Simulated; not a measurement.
# The vacancy V_O in MgO (Fm-3m) at charge +2

How does the lattice of MgO (Fm-3m) respond to V_O at charge +2, and which states lie at the filling edge? The model is a cell of 54 host atoms with 1 O taken out.

Method: plane-wave PAW DFT, r2SCAN; relaxation and single points of a defect supercell at fixed charge in a uniform background.

## Step 1: The starting structure

The cell holds 53 atoms: 27 Mg and 26 O. Cell: a = 8.919 Å, b = 8.919 Å, c = 8.919 Å, α = 60.0°, β = 60.0°, γ = 60.0°. It derives from MgO (space group Fm-3m). Nearest the centre at fractional (0.500, 0.500, 0.500): Mg46 at 2.10 Å, Mg50 at 2.10 Å, Mg34 at 2.10 Å, Mg28 at 2.10 Å, Mg44 at 2.10 Å, Mg32 at 2.10 Å, O26 at 2.97 Å, O24 at 2.97 Å. The cell carries charge +2.

Structure file:

```xyz
53
Lattice="0.0000 6.3066 6.3066 6.3066 0.0000 6.3066 6.3066 6.3066 0.0000" Properties=species:S:1:pos:R:3 pbc="T T T"
Mg    0.0000    0.0000    0.0000
O     2.1022    2.1022    2.1022
Mg    2.1022    2.1022    0.0000
O     4.2044    4.2044    2.1022
Mg    4.2044    4.2044    0.0000
O     6.3066    6.3066    2.1022
Mg    2.1022    0.0000    2.1022
O     4.2044    2.1022    4.2044
Mg    4.2044    2.1022    2.1022
O     6.3066    4.2044    4.2044
Mg    6.3066    4.2044    2.1022
O     8.4088    6.3066    4.2044
Mg    4.2044    0.0000    4.2044
O     6.3066    2.1022    6.3066
Mg    6.3066    2.1022    4.2044
O     8.4088    4.2044    6.3066
Mg    8.4088    4.2044    4.2044
O    10.5110    6.3066    6.3066
Mg    0.0000    2.1022    2.1022
O     2.1022    4.2044    4.2044
Mg    2.1022    4.2044    2.1022
O     4.2044    6.3066    4.2044
Mg    4.2044    6.3066    2.1022
O     6.3066    8.4088    4.2044
Mg    2.1022    2.1022    4.2044
O     4.2044    4.2044    6.3066
Mg    4.2044    4.2044    4.2044
Mg    6.3066    6.3066    4.2044
O     8.4088    8.4088    6.3066
Mg    4.2044    2.1022    6.3066
O     6.3066    4.2044    8.4088
Mg    6.3066    4.2044    6.3066
O     8.4088    6.3066    8.4088
Mg    8.4088    6.3066    6.3066
O    10.5110    8.4088    8.4088
Mg    0.0000    4.2044    4.2044
O     2.1022    6.3066    6.3066
Mg    2.1022    6.3066    4.2044
O     4.2044    8.4088    6.3066
Mg    4.2044    8.4088    4.2044
O     6.3066   10.5110    6.3066
Mg    2.1022    4.2044    6.3066
O     4.2044    6.3066    8.4088
Mg    4.2044    6.3066    6.3066
O     6.3066    8.4088    8.4088
Mg    6.3066    8.4088    6.3066
O     8.4088   10.5110    8.4088
Mg    4.2044    4.2044    8.4088
O     6.3066    6.3066   10.5110
Mg    6.3066    6.3066    8.4088
O     8.4088    8.4088   10.5110
Mg    8.4088    8.4088    8.4088
O    10.5110   10.5110   10.5110
```

Known beforehand: the electronic dielectric constant, 3.23, and the static one, 10.09, from a response run on this crystal (DFPT, PBEsol) at that run's own cell.

The cell's shortest repeat is 8.9 Å.

## Step 2: Relaxation, r2SCAN

Each atom starts 0.05 Å or so off its site in a random direction: a symmetric start keeps its symmetry, and would miss off-centre moves and Jahn–Teller distortions. Forces are taken at one point at (¼, ¼, ¼). The cell holds 2 electrons fewer than the neutral one, with a uniform background that keeps it neutral on the whole.

The input, qp2.relax/input.yaml:

```yaml
crystal:
  lattice:
    - [0.0, 2.10219755, 2.10219755]
    - [2.10219755, 0.0, 2.10219755]
    - [2.10219755, 2.10219755, 0.0]
  atoms:
    - { symbol: Mg, position: [0.0, 0.0, 0.0] }
    - { symbol: O, position: [0.5, 0.5, 0.5] }
  supercell: [3, 3, 3]
  defects: [{ vacancy: 27 }]
total_charge: 2
basis:
  ecutwfc: 500
  xc_grid: 2
hamiltonian:
  xc: r2scan
kpoints:
  mp_grid: { grid: [1, 1, 1], shift: [0.25, 0.25, 0.25] }
scf:
  occupations: { method: fixed }
  max_iter: 60
output:
  forces: true
  charged_corrections: { epsilon: 3.23, static_epsilon: 10.09 }
relax:
  f_tol: 0.02
  max_steps: 80
  random_displacement: { amplitude: 0.05, seed: 4055 }
checkpoint:
  write: "../qp2.relax.run"
  compress: false
  write_wavefunctions: true
  write_every: 100000
```

Command:

```console
dft run input.yaml --threads 4 --pin off --max-ram 7536MiB --backend cpu --events-out ev --progress --plain --runs-dir out
```

Numbers of over 12 decimals in the logs are rounded to 6 here.

The log of the run:

```text
[... repeated set-up lines and file paths are left out, and long positions are rounded to six places ...]
Engine: dft, aarch64-unknown-linux-gnu
Pseudopotentials: kind: paw
Pseudopotential: Mg, paw, valence charge 10, recommended cutoff 500 eV (meta_gga), Mg.paw
Pseudopotential: O, paw, valence charge 6, recommended cutoff 500 eV (meta_gga), O.paw
Functional definition: r2SCAN
  parameter k0 = 0.174
  parameter k1 = 0.065
  parameter a1 = 4.9479
  exchange = r2scan_x(k0 = k0, k1 = k1, a1 = a1)
  correlation = r2scan_c
Crystal: 53 atoms, lattice volume = 501.666 Å³
Basis set: ecut = 500 eV, 12675 PW (Γ), exchange–correlation on 144×144×144 points (8 copies of the dense FFT grid, shifted against one another)
Bands: 265, of which v1, the nominal top of the filled ones, is band 212 counted from 1 (211 counted from 0)
Symmetry: 1 space group operations
k-points: 1
Non-local potential: Mg, projectors of the file, l = 0: 3, l = 1: 2, l = 2: 1
Non-local potential: O, projectors of the file, l = 0: 2, l = 1: 2, l = 2: 1
PAW form: soft (Blöchl's): semilocal exchange-correlation on the pseudo side does not see the compensation charge
PAW frozen core: Mg, regenerated for the run's functional (the file was generated under x = pbe(κ = 0.804, μ = 0.219515), c = pbe(β = 0.066725))
PAW frozen core: O, regenerated for the run's functional (the file was generated under x = pbe(κ = 0.804, μ = 0.219515), c = pbe(β = 0.066725))
PAW one-centre angular grid: Mg, 302 points (default); XC on 224 Gauss nodes
PAW one-centre angular grid: O, 302 points (default); XC on 160 Gauss nodes
Initial density: superposition of atomic densities (neutral atoms scaled as one to the charged cell's electrons: chi_scale 0, normalization atom), corrected by the library's trained network
Initial wavefunctions: pseudopotential atomic-orbital guess
Functional: x = r2scan, c = r2scan; τ floored in thin density (d = 2e-4 eV/Å³)
SCF iter   1: F=—  HF=-66899.169631 eV  |F-HF|=—  |Δ(HF+E_count)|=         —  Δρ=2.82e-2  dr2=8.42e0  dr2_τ=2.05e0  ethr=1.77e-3  ⟨swp⟩=5.0  Hψ=771  notcnv=0  defer=51
preconditioner: auto → Resta (q_TF=auto, 2.653 Å⁻¹)  ε∞=2.9  [insulator: Δε(μ)=2.831 eV  Ē_g=17.223 eV  n_scr=168 (ndim 8)  ℏωp=23.9 eV  f_vac=0.000  ε∞_Penn≈2.9]
SCF iter   2: F=—  HF=-66898.920458 eV  |F-HF|=—  |Δ(HF+E_count)|=   2.49e-1  Δρ=1.38e-2  dr2=2.18e0  dr2_τ=3.55e-2  ethr=1.77e-3  ⟨swp⟩=3.0  Hψ=330  notcnv=0  defer=51
SCF iter   3: F=—  HF=-66898.371035 eV  |F-HF|=—  |Δ(HF+E_count)|=   5.49e-1  Δρ=3.41e-3  dr2=6.60e-2  dr2_τ=9.50e-3  ethr=5.15e-4  ⟨swp⟩=3.0  Hψ=410  notcnv=0  defer=50
SCF iter   4: F=—  HF=-66898.371302 eV  |F-HF|=—  |Δ(HF+E_count)|=   2.67e-4  Δρ=1.53e-3  dr2=1.19e-2  dr2_τ=1.25e-3  ethr=1.56e-5  ⟨swp⟩=3.0  Hψ=368  notcnv=0  defer=51
SCF iter   5: F=—  HF=-66898.372630 eV  |F-HF|=—  |Δ(HF+E_count)|=   1.33e-3  Δρ=8.62e-4  dr2=3.70e-3  dr2_τ=4.11e-4  ethr=2.80e-6  ⟨swp⟩=2.0  Hψ=323  notcnv=0  defer=51
SCF iter   6: F=—  HF=-66898.372828 eV  |F-HF|=—  |Δ(HF+E_count)|=   1.97e-4  Δρ=2.14e-4  dr2=2.09e-4  dr2_τ=1.04e-5  ethr=8.72e-7  ⟨swp⟩=2.0  Hψ=323  notcnv=0  defer=51
SCF iter   7: F=—  HF=-66898.372986 eV  |F-HF|=—  |Δ(HF+E_count)|=   1.58e-4  Δρ=1.19e-4  dr2=6.28e-5  dr2_τ=6.93e-6  ethr=4.94e-8  ⟨swp⟩=2.0  Hψ=404  notcnv=0  defer=51
SCF iter   8: F=-66898.372974 eV  HF=-66898.372974 eV  |F-HF|=4.92e-7  |Δ(HF+E_count)|=   1.21e-5  Δρ=2.66e-5  dr2=3.67e-6  dr2_τ=2.42e-7  ethr=2.36e-9  ⟨swp⟩=2.0  Hψ=802  notcnv=0
SCF 1 converged in 8 iterations: F = -66898.372974 eV  dr2 = 3.67e-6
  greatest PAW one-centre occupation: 1.000 electrons in one spin orbital (limit 2), on the Mg atom at site 24 (counted from 0), in its partial waves of l = 0
relax step   1: F+E_penalty+E_count = -66898.37297435 eV  Δ(F+E_penalty+E_count) = +0.000e0 eV  max|allowed force component| = 3.828e0 eV/Å  Δτ_max = 0.0000 Å  (8 SCF iters, dr2 threshold 1.00e-5 eV, accepted)
[... the SCF cycles and remarks between the steps are left out from here to the last step ...]
relax step   2: F+E_penalty+E_count = -66901.10287161 eV  Δ(F+E_penalty+E_count) = -2.730e0 eV  max|allowed force component| = 1.015e0 eV/Å  Δτ_max = 0.1950 Å  (6 SCF iters, dr2 threshold 1.00e-4 eV, accepted)
relax step   3: F+E_penalty+E_count = -66901.59872895 eV  Δ(F+E_penalty+E_count) = -4.959e-1 eV  max|allowed force component| = 9.275e-2 eV/Å  Δτ_max = 0.0635 Å  (6 SCF iters, dr2 threshold 6.44e-5 eV, accepted)
relax step   4: F+E_penalty+E_count = -66901.60204594 eV  Δ(F+E_penalty+E_count) = -3.317e-3 eV  max|allowed force component| = 6.394e-3 eV/Å  Δτ_max = 0.0062 Å  (5 SCF iters, dr2 threshold 5.38e-7 eV, accepted)
iter 1 solved again at ethr=6.25e-11 eV; its pass at ethr=3.10e-3 eV (dr2=2.65e-7 eV) is discarded
SCF iter   1: F=—  HF=-66901.602046 eV  |F-HF|=—  |Δ(HF+E_count)|=         —  Δρ=9.25e-6  dr2=2.65e-7  dr2_τ=2.05e-8  ethr=6.25e-11  ⟨swp⟩=1.0  Hψ=645  notcnv=0  defer=48
SCF iter   2: F=-66901.602046 eV  HF=-66901.602046 eV  |F-HF|=3.59e-8  |Δ(HF+E_count)|=   7.29e-8  Δρ=5.34e-6  dr2=9.65e-8  dr2_τ=5.97e-9  ethr=2.36e-11  ⟨swp⟩=2.0  Hψ=767  notcnv=0
SCF 5 converged in 2 iterations: F = -66901.602046 eV  dr2 = 9.65e-8
relax step   5: F+E_penalty+E_count = -66901.60204598 eV  Δ(F+E_penalty+E_count) = -3.872e-8 eV  max|allowed force component| = 6.437e-3 eV/Å  Δτ_max = 0.0000 Å  (2 SCF iters, accepted)
NSCF: frozen V_eff on 1 k-points
the band table was solved once a step of the walk had ended and its energy, with any forces and stress, was formed, with the checks that follow a solve (1086 applications of the Hamiltonian). They found nothing against the state; [...]
iter 1 solved again at ethr=2.28e-11 eV; its pass at ethr=3.10e-3 eV (dr2=9.65e-8 eV) is discarded
SCF iter   1: F=—  HF=-66901.602046 eV  |F-HF|=—  |Δ(HF+E_count)|=         —  Δρ=5.34e-6  dr2=9.65e-8  dr2_τ=5.98e-9  ethr=2.28e-11  ⟨swp⟩=1.0  Hψ=736  notcnv=0
SCF iter   2: F=-66901.602046 eV  HF=-66901.602046 eV  |F-HF|=1.34e-8  |Δ(HF+E_count)|=   2.98e-8  Δρ=3.22e-6  dr2=3.97e-8  dr2_τ=1.96e-9  ethr=2.28e-11  ⟨swp⟩=3.0  Hψ=684  notcnv=0
SCF 6 converged in 2 iterations: F = -66901.602046 eV  dr2 = 3.97e-8
NSCF: frozen V_eff on 1 k-points
the band table was solved once a step of the walk had ended and its energy, with any forces and stress, was formed, with the checks that follow a solve (781 applications of the Hamiltonian). They found nothing against the state; [...]
SCF converged after 2 iterations
Free energy (F): -66901.602046 eV
Harris-Foulkes:  -66901.602046 eV  (|F-HF|=1.34e-8)
Internal energy: -66901.602046 eV  (E = F + TS)
E sigma→0 (E₀):  -66901.602046 eV
Fermi energy:    7.607185 eV
--- Per-component energies (eV) ---
  E_band       = -8445.187443
  E_kinetic    = 6731.409309
  E_local      = -44031.021954  (includes V_loc(G=0)·N_el)
  E_nonlocal   = 3798.677549
  E_hartree    = 15403.058409
  E_xc         = -2696.086314
  E_vxc        = -3891.905603  (∫ρ·V_xc dr)
  E_paw        = -12151.113921  (= ΣΔE_a)
  E_vpaw       = -2110.739643  (= ΣTr[D̂ρ^β])
  E_aug_tail   = 0.027102  (compensation charges beyond the density's cutoff)
  E_vtau       = 252.251087  (kinetic-family band-sum trace: ∫τ·v_τ [+ j·A + Jᵃ·Aᵃ] dr)
  E_ewald      = -33955.014141
  E_core_change = -1.538084  (= ΣΔE_core)
  E_smearing   = -0.000000  (= −TS)
  E_closure    = 0.000000  (closes the sum)
  E_deformation_potential = 36.510681  (in the stress; not in F)
  Σ components = -66901.602046   (vs F -66901.602046, Δ=0.00e0)
--- Forces (eV/Å), atoms counted from 1 ---
  atom   1  Mg     0.00113321    -0.00096947     0.00073399
  atom   2  O      0.00174597    -0.00066662     0.00130814
  [... 9 atoms left out ...]
  atom  12  O     -0.00323193    -0.00049136     0.00595944
  [... 3 atoms left out ...]
  atom  16  O     -0.00319446     0.00394325     0.00053374
  [... 11 atoms left out ...]
  atom  28  Mg    -0.00138682     0.00011531     0.00314385
  atom  29  O      0.00108513     0.00032863    -0.00115983
  [... 1 atom left out ...]
  atom  31  O     -0.00267801     0.00375734    -0.00267827
  atom  32  Mg     0.00034882     0.00247819    -0.00019919
  [... 1 atom left out ...]
  atom  34  Mg    -0.00448414     0.00081730     0.00003103
  [... 9 atoms left out ...]
  atom  44  Mg     0.00275471    -0.00064987    -0.00076476
  [... 1 atom left out ...]
  atom  46  Mg     0.00010435    -0.00294353     0.00020179
  [... 3 atoms left out ...]
  atom  50  Mg     0.00124622     0.00032110    -0.00289671
  [... 3 atoms left out ...]
  max |Σ_I F_I| component: 2.89e-2 eV/Å
--- Charged-cell corrections in eV (Makov–Payne, q = +2.000 e, ε = 10.090) ---
  F (periodic)     = -66901.602046  (uncorrected; the corrections below are reported, never added to it)
  E_corr1          = +1.037510  (monopole, q²α_M/2εL)
  F Makov-Payne    = -66900.564536  (F + E_corr1; no measured alignment; for a localised charge, not one spread in a band: unchecked)
  no potential alignment in this run, which stands beside a crystal: run the host's input off dft write-host-input, and read the two finished runs by dft place-levels (neither reads a slab, a wire or a sheet, whose cell leaves a vacuum)
--- Band table (eV) ---
  k-point 0: bands = ["-67.4178", "-67.4171", "-67.4169", "-67.4165", [... 257 left out ...] "21.1861", "21.1863", "21.2702", "21.2705"]
--- Relaxed structure (5 steps of the walk, 5 accepted, 0 SCFs on fresh bases) ---
  F+E_penalty+E_count = -66901.60204598 eV   max|allowed force component| = 6.437e-3 eV/Å
  atoms:
    - { symbol: Mg, position: [1.510161878566518e-6, -0.000829, 0.000336] }
    - { symbol: O, position: [0.166319, 0.165505, 0.166653] }
    [... 9 atoms left out ...]
    - { symbol: O, position: [0.173077, 0.499183, 0.827234] }
    [... 3 atoms left out ...]
    - { symbol: O, position: [0.173090, 0.826088, 0.500329] }
    [... 11 atoms left out ...]
    - { symbol: Mg, position: [0.318618, 0.317824, 0.681732] }
    - { symbol: O, position: [0.500019, 0.499231, 0.826930] }
    [... 1 atom left out ...]
    - { symbol: O, position: [0.499975, 0.826075, 0.173473] }
    - { symbol: Mg, position: [0.318631, 0.680575, 0.318955] }
    [... 1 atom left out ...]
    - { symbol: Mg, position: [0.318592, 0.680579, 0.681684] }
    [... 9 atoms left out ...]
    - { symbol: Mg, position: [0.681394, 0.317808, 0.318957] }
    [... 1 atom left out ...]
    - { symbol: Mg, position: [0.681354, 0.317797, 0.681701] }
    [... 3 atoms left out ...]
    - { symbol: Mg, position: [0.681353, 0.680553, 0.318931] }
    [... 3 atoms left out ...]
```

The job ended after 99 s (4 threads of Arm Neoverse N1, shared host; peak memory 1.4 GiB; 6.2 min of CPU time).

Step by step:

```tsv
step	energy less that of the first step (eV)	largest force component (eV/Å)
1	0.0000	3.8279
2	-2.7299	1.0150
3	-3.2258	0.0928
4	-3.2291	0.0064
5	-3.2291	0.0064
```

The atoms that moved most (Å, from the sites as typed, ahead of the random displacement, the mean shift of all atoms taken out):

```tsv
atom	dx	dy	dz	length
Mg44	-0.186	0.000	0.000	0.186
Mg28	0.000	0.000	-0.185	0.185
Mg34	0.185	0.000	0.000	0.185
Mg46	0.000	0.185	0.000	0.185
Mg32	0.000	-0.185	0.000	0.185
Mg50	0.000	0.000	0.185	0.185
O22	0.042	0.000	0.042	0.060
O45	0.000	-0.042	-0.042	0.060
```

The largest force component ends at 0.0064 eV/Å, within the tolerance of 0.02 eV/Å. The energy fell by 3.23 eV, counted from the randomly displaced start.

Neighbours of the ideal centre at the end:

```tsv
atom	distance (Å)
Mg50	2.282
Mg34	2.285
Mg32	2.286
Mg46	2.290
Mg44	2.291
Mg28	2.293
O33	2.908
O31	2.910
O45	2.911
O16	2.912
O29	2.913
O26	2.914
O43	2.915
O10	2.916
O12	2.917
O22	2.919
```

(Continued in part 2 of 2.)

[Logs are printed without paths, hosts, clocks, repeated set-up lines and the standing remarks that a program may print on its own settings, such as how far it seeks lower states.]

[Hosts, paths, dates, database ids (printed as entryN), source tags and the programs' standing remarks are cut or masked in the printed files.]

[A defect's name tells the site on which it was built; relaxed atoms can leave that site.]

[For some hosts the program warned that the k-mesh of the response run may be too coarse for force constants and the static dielectric constant; such warnings are not shown here.]
